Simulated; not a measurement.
## Starting-point dependence of the GW gap of SnF4 (I4/mmm)

How much of the starting functional survives in the G0W0 gap of SnF4 (I4/mmm)?

Calculated with an electronic-structure code; G0W0 on several functionals, plane waves, PAW.

In doubt: masses and optical values from hybrid runs of this build are listed as unsure (steps 3, 4), which bears on the screening that GW takes from such a start.

## 1. Set-up

Symmetry: I4/mmm, No. 139, tetragonal system. Conventional cell: a = 4.050 Å, b = 4.050 Å, c = 7.930 Å, α = 90.00°, β = 90.00°, γ = 90.00°. Nearest to Sn lie 6 F at 1.88 to 2.02 Å. Nearest to F lie 1 Sn at 1.88 Å. F has 2 Sn at 2.02 Å nearest. Farther neighbours and most contacts between anions are not listed.

The cell and positions come from the Crystallography Open Database and are kept as given unless a step says otherwise. The default PAW set here is soft_2. Its files were made with PBE.

## 2. G0W0 on PBE

G0W0 replaces the xc potential by the self-energy, built once from these orbitals. Only a window of levels is corrected, while the sums run over the empty bands that the input names.

This step: G0W0 on PBE, plane waves, PAW.

input.yaml reads:

```yaml
crystal:
  lattice:
    - [-2.025, 2.025, 3.965]
    - [2.025, -2.025, 3.965]
    - [2.025, 2.025, -3.965]
  atoms:
    - { symbol: Sn, position: [0.0, 0.0, 0.0] }
    - { symbol: F, position: [0.237, 0.237, 0.0] }
    - { symbol: F, position: [0.763, 0.763, 0.0] }
    - { symbol: F, position: [0.5, 0.0, 0.5] }
    - { symbol: F, position: [0.0, 0.5, 0.5] }
kpoints:
  mp_grid: { grid: [6, 6, 6] }
hamiltonian:
  xc: pbe
scf:
  occupations: { method: fixed }
gw:
  n_empty_bands: 417
  ecut_chi: 200.0
  qp_bands: [v2, c2]
  qp_kpoints: band_edges
  screening: { model: contour_deformation }
```

Run with:

```sh
dft run input.yaml --threads 3 --pin off --max-ram 64512MiB --backend cuda --events-out ev --progress --plain --runs-dir out --devices 1 --max-vram 24GiB  # rebuilt from the run's record
```

Numbers of over 12 decimals in the logs are rounded to 6 here.

The log of the run:

```text
GPUs: using 1 of 1 available (devices: 1).
Engine: dft, x86_64-unknown-linux-gnu
Pseudopotentials: kind: paw
Pseudopotential: Sn, paw, valence charge 14, recommended cutoff 420 eV (normal), Sn.paw
Pseudopotential: F, paw, valence charge 7, recommended cutoff 420 eV (normal), F.paw
Functional definition: PBE
  parameter kappa = 0.804
  parameter beta = 0.066725
  exchange = pbe_x(kappa = kappa, mu = beta*pi^2/3)
  correlation = pbe_c(beta = beta)
device memory: the entry about to start is reckoned to put 1.0 GiB on a device that reports 77.0 GiB free (of which the cap on the GPU budget leaves the run 24.0 GiB)
GPU FFT provider: cuFFT
GPU libraries: cuBLAS 13.8.2, cuFFT 12.4.0, cuSOLVER 12.3.4
Crystal: 5 atoms, lattice volume = 65.036 Å³
Basis set: ecut = 420 eV, 1273 PW (Γ)
Bands: 26, of which v1, the nominal top of the filled ones, is band 21 counted from 1 (20 counted from 0)
Symmetry: 16 space group operations
Space group: I4/mmm (ITA 139), of the structure as read, at distance tolerance 4.0e-5 Å
k-points: 30 of 216
Non-local potential: Sn, projectors of the file, l = 0: 2, l = 1: 2, l = 2: 2, l = 3: 2
Non-local potential: F, projectors of the file, l = 0: 2, l = 1: 2, l = 2: 1
PAW form: soft (Blöchl's): semilocal exchange-correlation on the pseudo side does not see the compensation charge
PAW one-centre angular grid: Sn, 590 points (default); XC on 64 Gauss nodes
PAW one-centre angular grid: F, 110 points (default); XC on 64 Gauss nodes
Initial density: superposition of atomic densities (neutral atoms: chi_scale 0, normalization atom), corrected by the library's trained network
Initial wavefunctions: pseudopotential atomic-orbital guess
GPU buffer pool allocated for 46656 grid points (all kernels)
GPU transforms: local potential and band sums: pruned to the plane-wave sphere, on 36×36×36
Functional: x = pbe(κ = 0.804, μ = 0.219515), c = pbe(β = 0.066725)
SCF iter   1: F=—  HF=-9258.210992 eV  |F-HF|=—  |Δ(HF+E_count)|=         —  Δρ=2.20e-3  dr2=2.94e-3  ethr=1.77e-3  ⟨swp⟩=4.1  Hψ=3355  notcnv=0  defer=85
preconditioner: auto → none  [insulator: Δε(μ)=3.596 eV  Ē_g=20.620 eV  n_scr=14 (ndim 8)  ℏωp=29.8 eV  f_vac=0.107  ε∞_Penn≈3.1]
SCF iter   2: F=—  HF=-9258.212082 eV  |F-HF|=—  |Δ(HF+E_count)|=   1.09e-3  Δρ=2.24e-3  dr2=1.52e-3  ethr=7.01e-6  ⟨swp⟩=3.0  Hψ=1756  notcnv=0  defer=90
SCF iter   3: F=—  HF=-9258.211866 eV  |F-HF|=—  |Δ(HF+E_count)|=   2.17e-4  Δρ=6.85e-4  dr2=1.35e-4  ethr=3.61e-6  ⟨swp⟩=2.0  Hψ=1119  notcnv=0  defer=90
SCF iter   4: F=—  HF=-9258.211969 eV  |F-HF|=—  |Δ(HF+E_count)|=   1.04e-4  Δρ=1.26e-4  dr2=2.92e-6  ethr=3.21e-7  ⟨swp⟩=2.1  Hψ=1139  notcnv=0  defer=83
SCF iter   5: F=—  HF=-9258.211976 eV  |F-HF|=—  |Δ(HF+E_count)|=   6.24e-6  Δρ=3.09e-5  dr2=1.64e-7  ethr=6.94e-9  ⟨swp⟩=2.0  Hψ=1246  notcnv=0  defer=31
SCF iter   6: F=-9258.211976 eV  HF=-9258.211976 eV  |F-HF|=4.33e-8  |Δ(HF+E_count)|=   3.21e-7  Δρ=1.26e-5  dr2=6.23e-8  ethr=2.38e-10  ⟨swp⟩=8.1  Hψ=3040  notcnv=0
SCF 1 converged in 6 iterations: F = -9258.211976 eV  dr2 = 6.23e-8
  greatest PAW one-centre occupation: 0.996 electrons in one spin orbital (limit 2), on the Sn atom at site 0 (counted from 0), in its partial waves of l = 2
device memory: the entry about to start is reckoned to put 1.0 GiB (of the 1.1 GiB reckoned in all, the device holds 0.1 GiB already) on a device that reports 73.5 GiB free (of which the cap on the GPU budget leaves the run 23.9 GiB)
NSCF: frozen V_eff on 30 k-points, pencils in batches of 32, up to order 104
the band table was solved once the SCF had ended and its energy, with any forces and stress, was formed, with the checks that follow a solve (3847 applications of the Hamiltonian). They found nothing against the state; the energy, forces and stress were not computed again (output.eigenvalues in the input reference)
device memory: the entry about to start is reckoned to put 4.4 GiB on a device that reports 70.1 GiB free (of which the cap on the GPU budget leaves the run 24.0 GiB)
NSCF: frozen V_eff on 30 k-points
G₀W₀ screening: q 1/30
[... further progress lines ...]
device memory: the entry about to start is reckoned to put 0.5 GiB on a device that reports 71.4 GiB free (of which the cap on the GPU budget leaves the run 24.0 GiB)
NSCF: frozen V_eff on 1 k-points
device memory: the entry about to start is reckoned to put 0.5 GiB on a device that reports 71.4 GiB free (of which the cap on the GPU budget leaves the run 24.0 GiB)
NSCF: frozen V_eff on 1 k-points
device memory: the entry about to start is reckoned to put 0.5 GiB on a device that reports 71.4 GiB free (of which the cap on the GPU budget leaves the run 24.0 GiB)
NSCF: frozen V_eff on 1 k-points
SCF converged after 6 iterations
Free energy (F): -9258.211976 eV
Harris-Foulkes:  -9258.211976 eV  (|F-HF|=4.33e-8)
Internal energy: -9258.211976 eV  (E = F + TS)
E sigma→0 (E₀):  -9258.211976 eV
Fermi energy:    2.705438 eV
--- Per-component energies (eV) ---
  E_band       = -297.556952
  E_kinetic    = 1015.406200
  E_local      = -3443.600338  (includes V_loc(G=0)·N_el)
  E_nonlocal   = 265.643224
  E_hartree    = 1502.939714
  E_xc         = -696.595998
  E_vxc        = -499.544745  (∫ρ·V_xc dr)
  E_paw        = -4952.771253  (= ΣΔE_a)
  E_vpaw       = -641.340439  (= ΣTr[D̂ρ^β])
  E_aug_tail   = 0.008332  (compensation charges beyond the density's cutoff)
  E_ewald      = -2949.241856
  E_smearing   = -0.000000  (= −TS)
  E_closure    = 0.000000  (closes the sum)
  Σ components = -9258.211976   (vs F -9258.211976, Δ=0.00e0)
--- Band table (eV; the first three rows and the last of 30) ---
  k-point 0: bands = [... 17 lower, 1.5008, 1.5008, 2.4671, 2.4671, 6.2662, 14.5110, 15.5800, 15.5800, ... 1 higher]
  k-point 1: bands = [... 17 lower, 1.7256, 1.7802, 2.0218, 2.4741, 7.0927, 14.5579, 14.5687, 15.7506, ... 1 higher]
  k-point 2: bands = [... 17 lower, 1.5176, 1.9900, 2.3789, 2.4629, 8.9903, 12.6412, 13.6307, 14.7106, ... 1 higher]
  k-point 29: bands = [... 17 lower, 1.6687, 1.6687, 2.5484, 2.5484, 7.4451, 13.2867, 15.4131, 16.0792, ... 1 higher]
--- G₀W₀: contour deformation, 6 samples at zero and on the imaginary axis and 4 off it, 216 q-points, 417 empty bands' worth ---
  eigenvalues of the whole cell's RPA ε∞ on this k-mesh (on a slab, of 1 + 4πα/V) = 2.3620, 2.3624, 2.3624; static W/v taken at q = 0 is 0.423320
  bands read: the sum over 438 bands ends inside a degenerate multiplet in 2 slots, whose members it reads at an even weight; the widest, k=0: bands 438 to 439 (counted from 1) at 1/2 each
  gw.qp_kpoints: band_edges: 30 of 30 stored k-points solved, in 1 pass; an edge of the gap read off the rows below is read off those points alone
  `?` marks the rows in doubt; gw_qp.tsv's column doubts and the gw_qp event give each row's grounds
    ik  band        ε_KS         Σx   Σc(E_QP)       V_xc       Z   E_QP_lin       E_QP  E_QP is
     0    20      2.4671   -32.1222     6.0296   -24.0309  0.7591     0.3223     0.4054  root
     0    21      2.4671   -32.1222     6.0296   -24.0309  0.7591     0.3223     0.4054  root
     0    22      6.2662   -14.8773    -3.0322   -19.1934  0.8441     7.5588     7.5501  root
     0    23     14.5110    -6.2905    -3.8347   -11.2217  0.8669    15.6160    15.6075  root
     1    20      2.0218   -31.0834     5.9434   -23.0484  0.7572    -0.1664    -0.0697  root
     1    21      2.4741   -32.1442     6.0340   -24.0468  0.7591     0.3272     0.4107  root
     1    22      7.0927   -15.1625    -3.2054   -19.7718  0.8404     8.5090     8.4966  root
     1    23     14.5579    -9.8347    -4.2464   -15.6424  0.8368    16.1299    16.1191  root
     2    20      2.3789   -31.9857     6.0846   -23.7925  0.7581     0.1781     0.2702  root
     2    21      2.4629   -32.1135     6.0407   -24.0018  0.7586     0.3066     0.3919  root
     2    22      8.9903   -15.0035    -3.7885   -20.4549  0.8311    10.6811    10.6531  root
     2    23     12.6412    -9.7355    -4.2952   -15.4835  0.8431    14.1108    14.0940  root
     3    20      2.4229   -31.9559     6.0450   -23.8284  0.7579     0.2521     0.3404  root
     3    21      2.7054   -32.5873     6.0809   -24.4346  0.7603     0.5522     0.6336  root
     3    22     10.6983   -16.1653    -4.4609   -22.5951  0.8051    12.7346    12.6672  root
     3    23     11.6457    -9.0048    -4.1987   -14.5338  0.8549    12.9934    12.9761  root
     4    20      2.3222   -31.7450     5.9811   -23.6912  0.7590     0.1625     0.2495  root
     4    21      2.4084   -32.0393     6.0360   -23.9326  0.7588     0.2524     0.3377  root
     4    22      6.7833   -15.2803    -3.1131   -19.7574  0.8409     8.1582     8.1472  root
     4    23     14.3434    -8.7694    -4.0627   -14.2377  0.8475    15.7597    15.7490  root
     5    20      2.1197   -31.7036     6.0928   -23.4778  0.7578    -0.1123    -0.0133  root
     5    21      2.4094   -32.0460     6.0454   -23.9237  0.7586     0.2462     0.3326  root
     5    22      8.1688   -15.3083    -3.5292   -20.4108  0.8348     9.7622     9.7420  root
     5    23     13.2172   -10.9271    -4.3053   -16.8169  0.8306    14.8157    14.8017  root
[...]
11    20      2.0820   -31.6740     6.1083   -23.4295  0.7563    -0.1565    -0.0542  root ?
[...]
20    20      2.0524   -31.5971     6.0929   -23.3782  0.7562    -0.1743    -0.0735  root ?
[...]
28    20      2.3743   -32.1142     6.0720   -23.9376  0.7596     0.1802     0.2697  root
    28    21      2.5875   -32.3912     6.0819   -24.2246  0.7593     0.4174     0.5028  root
    28    22      7.9736   -16.2500    -3.5778   -21.4709  0.8311     9.6377     9.6166  root
    28    23     13.5423    -9.0779    -3.8481   -14.3332  0.8496    14.9632    14.9495  root
    29    20      2.5484   -32.3274     6.0822   -24.1561  0.7589     0.3724     0.4592  root
    29    21      2.5484   -32.3274     6.0822   -24.1561  0.7589     0.3724     0.4592  root
    29    22      7.4451   -16.8376    -3.3318   -21.7355  0.8314     9.0279     9.0112  root
    29    23     13.2867    -9.1544    -3.7042   -14.2317  0.8485    14.6646    14.6597  root
```

Elapsed: 59 s, on 1 × NVIDIA H100 80GB HBM3 (shared by 3 runs) with 3 threads of AMD EPYC 7R13 (Zen 3), shared host; peak memory 2.6 GiB; 1.7 min of CPU time.

Numbers from this step:

```
bands summed                                 : 438
RPA ε∞ on this mesh (eigenvalues)            : 2.362, 2.362, 2.362
plane waves in the screening matrix          : 429
q-points in the mesh                         : 216
G0W0 gap on the mesh                         : 6.916 eV
k of the valence top                         : 0, 0, -0.5
k of the conduction bottom                   : 0, 0, 0
starting gap on the mesh                     : 3.561 eV
Z at the valence top                         : 0.7603
Z at the conduction bottom                   : 0.8441
least direct G0W0 gap on the computed points : 7.145 eV
```

The gap on the mesh goes from 3.56 eV to 6.92 eV, a correction of +3.36 eV. Between the two edge states, bare exchange in place of the xc potential would open the gap by 12.47 eV, and correlation takes back 9.11 eV.

## 3. G0W0 on HSE06

The same correction from a different start measures what one shot leaves open.

This step: G0W0 on HSE06, plane waves, PAW.

Edit input.yaml of step 2 so:

```diff
@@ -14,3 +14,3 @@
 hamiltonian:
-  xc: pbe
+  xc: hse06
 scf:
```

The log of the run:

```text
GPUs: using 1 of 1 available (devices: 1).
[...]
davidson cushion auto → on  (no smearing: the cushion is to keep the highest requested band from converging to the state above it; pin scf.eigensolver.cushion to override)
[...]
GPU FFT provider: cuFFT
GPU libraries: cuBLAS 13.8.2, cuFFT 12.4.0, cuSOLVER 12.3.4
Crystal: 5 atoms, lattice volume = 65.036 Å³
Basis set: ecut = 420 eV, 1273 PW (Γ)
Bands: 26, of which v1, the nominal top of the filled ones, is band 21 counted from 1 (20 counted from 0)
[... 1 set-up line as in the run before ...]
[...]
k-points: 30 of 216
[...]
GPU buffer pool allocated for 46656 grid points (all kernels)
[...]
SCF iter   1: F=—  HF=-9258.214640 eV  |F-HF|=—  |Δ(HF+E_count)|=         —  Δρ=2.09e-3  dr2=2.72e-3  ethr=1.77e-3  ⟨swp⟩=9.3  Hψ=3620  notcnv=0
[...]
SCF iter   3: F=-9258.218431 eV  HF=-9258.218369 eV  |F-HF|=6.22e-5  |Δ(HF+E_count)|=   1.57e-4  Δρ=6.35e-4  dr2=1.30e-4  ethr=3.07e-7  ⟨swp⟩=2.9  Hψ=3785  notcnv=0
SCF 1 stopped early in 3 iterations: F = -9258.218431 eV  dr2 = 1.30e-4
[...]
GPU FFT provider: cuFFT
GPU libraries: cuBLAS 13.8.2, cuFFT 12.4.0, cuSOLVER 12.3.4
[...]
GPU buffer pool allocated for 46656 grid points (all kernels)
[...]
k-point 29: bands = [... 17 lower, -0.1189, -0.1189, 0.8042, 0.8042, 8.0152, 13.9197]
  guard bands above this table: 3 of the run's 26 bands. The solve was not asked for them (output.publish_guard_bands: true or output.eigenvalues: true publishes all)
[...]
valence top: of the k-points left out ik 11 came nearest to being solved in a further pass, in band 21 (counted from 1, as in the quasiparticle table): it holds the edge there only if its correction is more favourable than any solved in that band by at least 0.518 eV; those differ by 0.041 eV
    conduction bottom: of the k-points left out ik 11 came nearest to being solved in a further pass, in band 22 (counted from 1, as in the quasiparticle table): it holds the edge there only if its correction is more favourable than any solved in that band by at least 2.897 eV; those differ by 0.441 eV
[...]
0    20      0.7345   -32.1731     5.0779   -25.9523  0.8053    -0.4210    -0.4083  root
     0    21      0.7345   -32.1731     5.0779   -25.9523  0.8053    -0.4210    -0.4083  root
     0    22      6.7325   -13.7112    -3.0802   -17.9710  0.8774     7.9165     7.9120  root
     0    23     15.1190    -6.0726    -3.4963   -10.4714  0.8895    16.0258    16.0215  root
     1    20      0.2987   -31.3318     4.9976   -25.1365  0.8048    -0.9137    -0.8990  root
     1    21      0.7413   -32.1944     5.0794   -25.9714  0.8053    -0.4151    -0.4024  root
     1    22      7.6083   -13.9533    -3.1981   -18.4069  0.8743     8.8696     8.8639  root
     1    23     15.3251    -8.8894    -3.7539   -13.8258  0.8676    16.5155    16.5077  root
[...]
29    20      0.8042   -32.3449     5.1113   -26.0706  0.8051    -0.3721    -0.3588  root
    29    21      0.8042   -32.3449     5.1113   -26.0706  0.8051    -0.3721    -0.3588  root
    29    22      8.0152   -15.7668    -3.3022   -20.4617  0.8670     9.4153     9.4080  root
    29    23     13.9197    -8.4393    -3.3620   -12.9368  0.8766    15.0641    15.0551  root
[key lines of the parts left out:]
Free energy (F): -9261.722598 eV
Fermi energy:    0.968126 eV
```

Wall time 1.7 min (1 × NVIDIA H100 80GB HBM3 (shared by 3 runs) with 3 threads); peak memory 3.1 GiB.

Numbers from this step:

| Property | Result |
| --- | --- |
| bands summed | 438 |
| RPA ε∞ on this mesh (eigenvalues) | 2.045, 2.045, 2.068 |
| plane waves in the screening matrix | 429 |
| q-points in the mesh | 216 |
| G0W0 gap on the mesh | 8.083 eV |
| k of the valence top | 0, 0, -0.5 |
| k of the conduction bottom | 0, 0, 0 |
| starting gap on the mesh | 5.764 eV |
| Z at the valence top | 0.8058 |
| Z at the conduction bottom | 0.8774 |
| least direct G0W0 gap on the computed points | 8.320 eV |

Against the run with 6×6×6 mesh, 417 empty bands, screening to 200 eV on PBE, the gap moves by +1.17 eV, while the start moved by +2.20 eV.

## 4. G0W0 on PBE0

This step: G0W0 on PBE0, plane waves, PAW.

Edit input.yaml of step 3 so:

```diff
@@ -14,3 +14,3 @@
 hamiltonian:
-  xc: hse06
+  xc: pbe0
 scf:
```

The log of the run:

```text
GPUs: using 1 of 1 available (devices: 1).
[...]
GPU FFT provider: cuFFT
GPU libraries: cuBLAS 13.8.2, cuFFT 12.4.0, cuSOLVER 12.3.4
Crystal: 5 atoms, lattice volume = 65.036 Å³
Basis set: ecut = 420 eV, 1273 PW (Γ)
Bands: 26, of which v1, the nominal top of the filled ones, is band 21 counted from 1 (20 counted from 0)
[... 1 set-up line as in the run before ...]
[...]
k-points: 30 of 216
[...]
1    22      7.9700   -13.9320    -3.1269   -18.0251  0.8808     8.9392     8.9363  root
     1    23     15.7044    -8.8962    -3.6407   -13.4523  0.8763    16.6251    16.6199  root
[...]
29    20      0.3909   -32.3453     4.9357   -26.4869  0.8153    -0.5389    -0.5318  root
    29    21      0.3909   -32.3453     4.9357   -26.4869  0.8153    -0.5389    -0.5318  root
    29    22      8.3859   -15.7483    -3.2292   -20.0741  0.8738     9.4864     9.4825  root
    29    23     14.2954    -8.4387    -3.2571   -12.5587  0.8847    15.1624    15.1583  root
[key lines of the parts left out:]
Free energy (F): -9261.418447 eV
Fermi energy:    0.555741 eV
```

Wall time 3.7 min (1 × NVIDIA H100 80GB HBM3 (shared by 3 runs) with 3 threads); peak memory 3 GiB; 5.3 min of CPU time.

This step gave:

| Item | Value |
| --- | --- |
| bands summed | 438 |
| RPA ε∞ on this mesh (eigenvalues) | 1.997, 1.997, 2.021 |
| plane waves in the screening matrix | 429 |
| G0W0 gap on the mesh | 8.321 eV |
| k of the valence top | 0, 0, -0.5 |
| k of the conduction bottom | 0, 0, 0 |
| starting gap on the mesh | 6.530 eV |
| least direct G0W0 gap on the computed points | 8.559 eV |

Against the run with 6×6×6 mesh, 417 empty bands, screening to 200 eV on HSE06, the gap moves by +0.24 eV, while the start moved by +0.77 eV.

## 5. The starts together

All on the 6×6×6 mesh with 417 empty bands and screening to 200 eV. Times are wall times on 1 × NVIDIA H100 80GB HBM3 (shared by 3 runs) with 3 threads of AMD EPYC 7R13 (Zen 3), shared host, good to a factor of about two.

| start | starting gap (eV) | shift (eV) | G0W0 gap (eV) | RPA ε∞ (harmonic mean) | Z (valence, conduction) | time |
| --- | --- | --- | --- | --- | --- | --- |
| PBE | 3.56 | +3.36 | 6.92 | 2.36 | 0.76, 0.84 | 59 s |
| HSE06 | 5.76 | +2.32 | 8.08 | 2.05 | 0.81, 0.88 | 1.7 min |
| PBE0 | 6.53 | +1.79 | 8.32 | 2.00 | 0.82, 0.88 | 3.7 min |

How the two edges are built up, in eV (the quasiparticle level is the starting level plus Σx plus Σc less Vxc):

| run | edge | start | Σx | Σc | Vxc | Z | QP |
| --- | --- | --- | --- | --- | --- | --- | --- |
| PBE | valence top | 2.71 | -32.59 | 6.08 | -24.43 | 0.76 | 0.63 |
| PBE | conduction bottom | 6.27 | -14.88 | -3.03 | -19.19 | 0.84 | 7.55 |
| HSE06 | valence top | 0.97 | -32.59 | 5.12 | -26.33 | 0.81 | -0.17 |
| HSE06 | conduction bottom | 6.73 | -13.71 | -3.08 | -17.97 | 0.88 | 7.91 |
| PBE0 | valence top | 0.56 | -32.59 | 4.95 | -26.74 | 0.82 | -0.34 |
| PBE0 | conduction bottom | 7.09 | -13.69 | -3.02 | -17.60 | 0.88 | 7.98 |

For a hybrid start, Vxc holds its share of exact exchange.

## 6. Outcome

| Property | Result |
| --- | --- |
| G0W0@PBE | 6.92 eV (start 3.56 eV) |
| G0W0@HSE06 | 8.08 eV (start 5.76 eV) |
| G0W0@PBE0 | 8.32 eV (start 6.53 eV) |
| known limits | not at the basis limit; no spin-orbit coupling |

In words: The starting gaps span 2.97 eV and the G0W0 gaps 1.40 eV. Between PBE and PBE0, 1.40 eV of the 2.97 eV survives, 47 %. PBE0 screens less than PBE (ε∞ 2.00 against 2.36). Of the 1.40 eV by which its G0W0 gap is higher, the correlation part gives +1.15 eV, and exchange with the one-particle terms, which follow the orbitals, +0.26 eV. The smallest correction, +1.79 eV, is on PBE0, the start nearest to reproducing itself. Bands and cutoff are finite, so the gap is not at the basis limit. The miss can reach some tenths of an eV and take either sign; the mesh is an error of its own. The many-body steps are scalar-relativistic: spin-orbit coupling is not in them.

[Paths, hosts, dates, memory and timing lines, banners, echoed tables and standing remarks are left out of the program output.]

[Logs are printed without paths, hosts, clocks, repeated set-up lines and the standing remarks that a program may print on its own settings, such as how far it seeks lower states.]

[Runs of the session that timed out or met a known fault of the program may be left out.]

[Cells called generated may have been cut or substituted from an entry of the Crystallography Open Database or the Materials Project.]

[Hosts, paths, dates, database ids (printed as entryN), source tags and the programs' standing remarks are cut or masked in the printed files.]
